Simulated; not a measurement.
# Magnetic state of GdSi2Rh2 from several starts

Aim: find out whether GdSi2Rh2 carries moments, and which collinear order costs least.

Program: an electronic-structure code. Level of theory: LDA with U = 6 eV on Gd f; plane-wave spin-polarised DFT, collinear, default PAW files, self-consistent single point. Results are calculated unless marked as measured.

Report form: the programs' logs are mostly left out.

### 1. The starting structure

Symmetry: I4/mmm, No. 139, tetragonal system. Conventional cell: a = 4.054 Å, b = 4.054 Å, c = 10.013 Å, α = 90.00°, β = 90.00°, γ = 90.00°. Nearest to Gd lie 10 Si at 3.12 to 3.77 Å and 8 Rh at 3.22 Å. Si has 4 Rh at 2.39 Å and 1 Si at 2.47 Å and 5 Gd at 3.12 to 3.77 Å nearest. Nearest to Rh lie 4 Si at 2.39 Å and 4 Rh at 2.87 Å and 4 Gd at 3.22 Å. Farther neighbours are not listed.

### 2. Start 1: ferro +

The first start has every moment pointing the same way.

Input file input.yaml:

```yaml
crystal:
  lattice:
    - [-2.02712119, 2.02712119, 5.00636848]
    - [2.02712119, -2.02712119, 5.00636848]
    - [2.02712119, 2.02712119, -5.00636848]
  atoms:
    - { symbol: Gd, position: [0.0, 0.0, 0.0], spin: 7.0 }
    - { symbol: Si, position: [0.62313372, 0.62313372, 0.0] }
    - { symbol: Si, position: [0.37686628, 0.37686628, 0.0] }
    - { symbol: Rh, position: [0.75, 0.25, 0.5] }
    - { symbol: Rh, position: [0.25, 0.75, 0.5] }
magnetization:
  spin_polarized: true
kpoints:
  mp_grid: { grid: [14, 14, 14] }
hamiltonian:
  xc: lda
  hubbard: { sites: [{ species: Gd, l: f, u_eff: 6.0 }] }
scf:
  occupations: { method: fermi_dirac, width: 0.05 }
checkpoint:
  write: ground.run
  compress: false
  write_wavefunctions: false
  write_every: 100000
```

On the command line:

```console
$ dft run input.yaml --threads 4 --pin off --max-ram 8192MiB --backend cpu --events-out ev --progress --plain --runs-dir out
```

Elapsed: 32 s, on 4 threads of Arm Neoverse V2, shared host; peak memory 1.6 GiB.

Site moment by atom:

```
atom  site moment (μB)
 Gd1              7.09
 Si2              0.00
 Si3              0.00
 Rh4              0.01
 Rh5              0.01
```

The run ends ferromagnetic, with moments up to 7.09 μB.

### 3. Order 2, typed as antiferro q=(0,0,1/2) +−

Wavevectors q are in fractions of the reciprocal vectors of the first cell as typed.

Opposed moments come next; the k mesh has the same density, so that energies compare.

This order needs a doubled cell of 10 atoms.

input.yaml, the sections that differ from step 2:

```yaml
crystal:
  lattice:
    - [-2.02712119, 2.02712119, 5.00636848]
    - [2.02712119, -2.02712119, 5.00636848]
    - [4.05424238, 4.05424238, -10.01273696]
  atoms:
    - { symbol: Gd, position: [0.0, 0.0, 0.0], spin: 7.0 }
    - { symbol: Gd, position: [0.0, 0.0, 0.5], spin: -7.0 }
    - { symbol: Si, position: [0.62313372, 0.62313372, 0.0] }
    - { symbol: Si, position: [0.62313372, 0.62313372, 0.5] }
    - { symbol: Si, position: [0.37686628, 0.37686628, 0.0] }
    - { symbol: Si, position: [0.37686628, 0.37686628, 0.5] }
    - { symbol: Rh, position: [0.75, 0.25, 0.25] }
    - { symbol: Rh, position: [0.75, 0.25, 0.75] }
    - { symbol: Rh, position: [0.25, 0.75, 0.25] }
    - { symbol: Rh, position: [0.25, 0.75, 0.75] }
kpoints:
  mp_grid: { grid: [14, 14, 7] }
output:
  write_density: true
  write_potential: true
  elf: true
  volumetric_format: npy
# magnetization, hamiltonian, scf, checkpoint: as in step 2
```

The job ended after 97 s (4 threads; peak memory 4.4 GiB).

Site moment by atom:

```
atom  site moment (μB)
 Gd1              7.10
 Gd2             -7.10
 Si3              0.00
 Si4              0.00
 Si5              0.00
 Si6              0.00
 Rh7              0.00
 Rh8              0.00
 Rh9              0.00
Rh10              0.00
```

The run ends antiferromagnetic, with moments up to 7.10 μB, 1.04 meV an atom below the first run in free energy.

### 4. Order 3, typed as antiferro q=(1/2,1/2,1/2) +−

A self-consistent run from these starting moments shows which magnetic state they lead to.

The cell is doubled to 10 atoms to hold this order.

This run holds the same structure in another cell (a 5.769 → 11.538 Å, b 5.769 → 10.013 Å, c 11.538 → 4.054 Å, α 138.9 → 90.0°, β 138.9 → 69.4°, γ 59.6 → 29.8°).

input.yaml, the sections that differ from step 3:

```yaml
crystal:
  lattice:
    - [-4.05424238, 4.05424238, 10.01273696]
    - [0.0, 0.0, 10.01273696]
    - [0.0, 4.05424238, 0.0]
  atoms:
    - { symbol: Gd, position: [0.0, 0.0, 0.0], spin: 7.0 }
    - { symbol: Gd, position: [0.5, 0.0, 0.0], spin: -7.0 }
    - { symbol: Si, position: [0.0, 0.62313372, 0.0] }
    - { symbol: Si, position: [0.5, 0.62313372, 0.0] }
    - { symbol: Si, position: [0.0, 0.37686628, 0.0] }
    - { symbol: Si, position: [0.5, 0.37686628, 0.0] }
    - { symbol: Rh, position: [0.0, 0.25, 0.5] }
    - { symbol: Rh, position: [0.5, 0.25, 0.5] }
    - { symbol: Rh, position: [0.5, 0.75, 0.5] }
    - { symbol: Rh, position: [0.0, 0.75, 0.5] }
kpoints:
  mp_grid: { grid: [7, 14, 14] }
# magnetization, hamiltonian, scf, checkpoint: as in step 3
# output: removed
```

The job ended after 57 s (4 threads; peak memory 3 GiB).

Site moment by atom:

```
atom  site moment (μB)
 Gd1              7.11
 Gd2             -7.11
 Si3              0.00
 Si4              0.00
 Si5              0.00
 Si6              0.00
 Rh7              0.00
 Rh8              0.00
 Rh9              0.00
Rh10              0.00
```

The run ends antiferromagnetic, with moments up to 7.11 μB, 1.95 meV an atom below the first run in free energy.

### 5. Run 4 (antiferro q=(0,1/2,0) +−)

This order needs a doubled cell of 10 atoms.

This run holds the same structure in another cell (a 11.538 → 5.769 Å, b 10.013 → 11.538 Å, c 4.054 → 5.769 Å, α 90.0 → 138.9°, β 69.4 → 138.9°, γ 29.8 → 59.6°).

input.yaml, the sections that differ from step 4:

```yaml
crystal:
  lattice:
    - [-2.02712119, 2.02712119, 5.00636848]
    - [4.05424238, -4.05424238, 10.01273696]
    - [2.02712119, 2.02712119, -5.00636848]
  atoms:
    - { symbol: Gd, position: [0.0, 0.0, 0.0], spin: 7.0 }
    - { symbol: Gd, position: [0.0, 0.5, 0.0], spin: -7.0 }
    - { symbol: Si, position: [0.62313372, 0.31156686, 0.0] }
    - { symbol: Si, position: [0.62313372, 0.81156686, 0.0] }
    - { symbol: Si, position: [0.37686628, 0.18843314, 0.0] }
    - { symbol: Si, position: [0.37686628, 0.68843314, 0.0] }
    - { symbol: Rh, position: [0.75, 0.125, 0.5] }
    - { symbol: Rh, position: [0.75, 0.625, 0.5] }
    - { symbol: Rh, position: [0.25, 0.375, 0.5] }
    - { symbol: Rh, position: [0.25, 0.875, 0.5] }
kpoints:
  mp_grid: { grid: [14, 7, 14] }
# magnetization, hamiltonian, scf, checkpoint: as in step 4
```

Run time: 2.3 min. Hardware: 4 threads; peak memory 6 GiB; 9.1 min of CPU time.

The run ends antiferromagnetic, with moments up to 7.08 μB, 0.388 meV an atom above the first run in free energy.

### 6. The states side by side

Lowest of the starts tried; no proof of the ground state. Ranking, by row:

```
                 typed order        final state  order kept  energy over the lowest (meV an atom)  energy (meV a magnetic atom)  largest moment (μB)  net moment (μB a cell)  atoms
antiferro q=(1/2,1/2,1/2) +-  antiferromagnetic         yes                                     0                             0                 7.11                       0     10
    antiferro q=(0,0,1/2) +-  antiferromagnetic         yes                                 0.908                         4.539                  7.1                       0     10
                     ferro +      ferromagnetic         yes                                 1.945                         9.726                7.087                   7.229      5
    antiferro q=(0,1/2,0) +-  antiferromagnetic         yes                                 2.333                         11.66                7.078                       0     10
```

### 7. Summary of results

```yaml
lowest_state_found: antiferromagnetic (typed antiferro q=(1/2,1/2,1/2) +−)
largest_site_moment_in_that_state: 7.11 μB
net_moment_a_cell_in_that_state: 0 μB
next_state: antiferromagnetic, 4.54 meV a magnetic atom higher
```

Of the runs that finished, the antiferromagnetic state from the start «antiferro q=(1/2,1/2,1/2) +−» lies lowest, with moments up to 7.11 μB, 4.5 meV a magnetic atom below the next, another antiferromagnetic state. The moments on Gd change by no more than 1 % between the orders, so they keep their size.

What this leaves open: Only free energies at a smearing of 0.05 eV are compared; with states at the Fermi level the differences shift at zero width. Only the starts of this study were tried, which is no proof of the ground state: further patterns and wavevectors are not in the ranking. The cell is a computed entry of a database, at its computed volume; whether it is the phase that this substance takes at low temperature was not checked, so the results belong to this structure alone. The 4f shell is half filled, so it carries no orbital moment to first order.

[Logs and program files are shortened in this print: banners, set-up blocks, solver, clock and traceback lines can be left out without a mark of their own.]

[Logs are printed without paths, hosts, clocks, repeated set-up lines and the standing remarks that a program may print on its own settings, such as how far it seeks lower states.]

[Hosts, paths, dates, database ids (printed as entryN), source tags and the programs' standing remarks are cut or masked in the printed files.]

[Where a cell is said to come from a database of computed structures, the database is the Materials Project.]
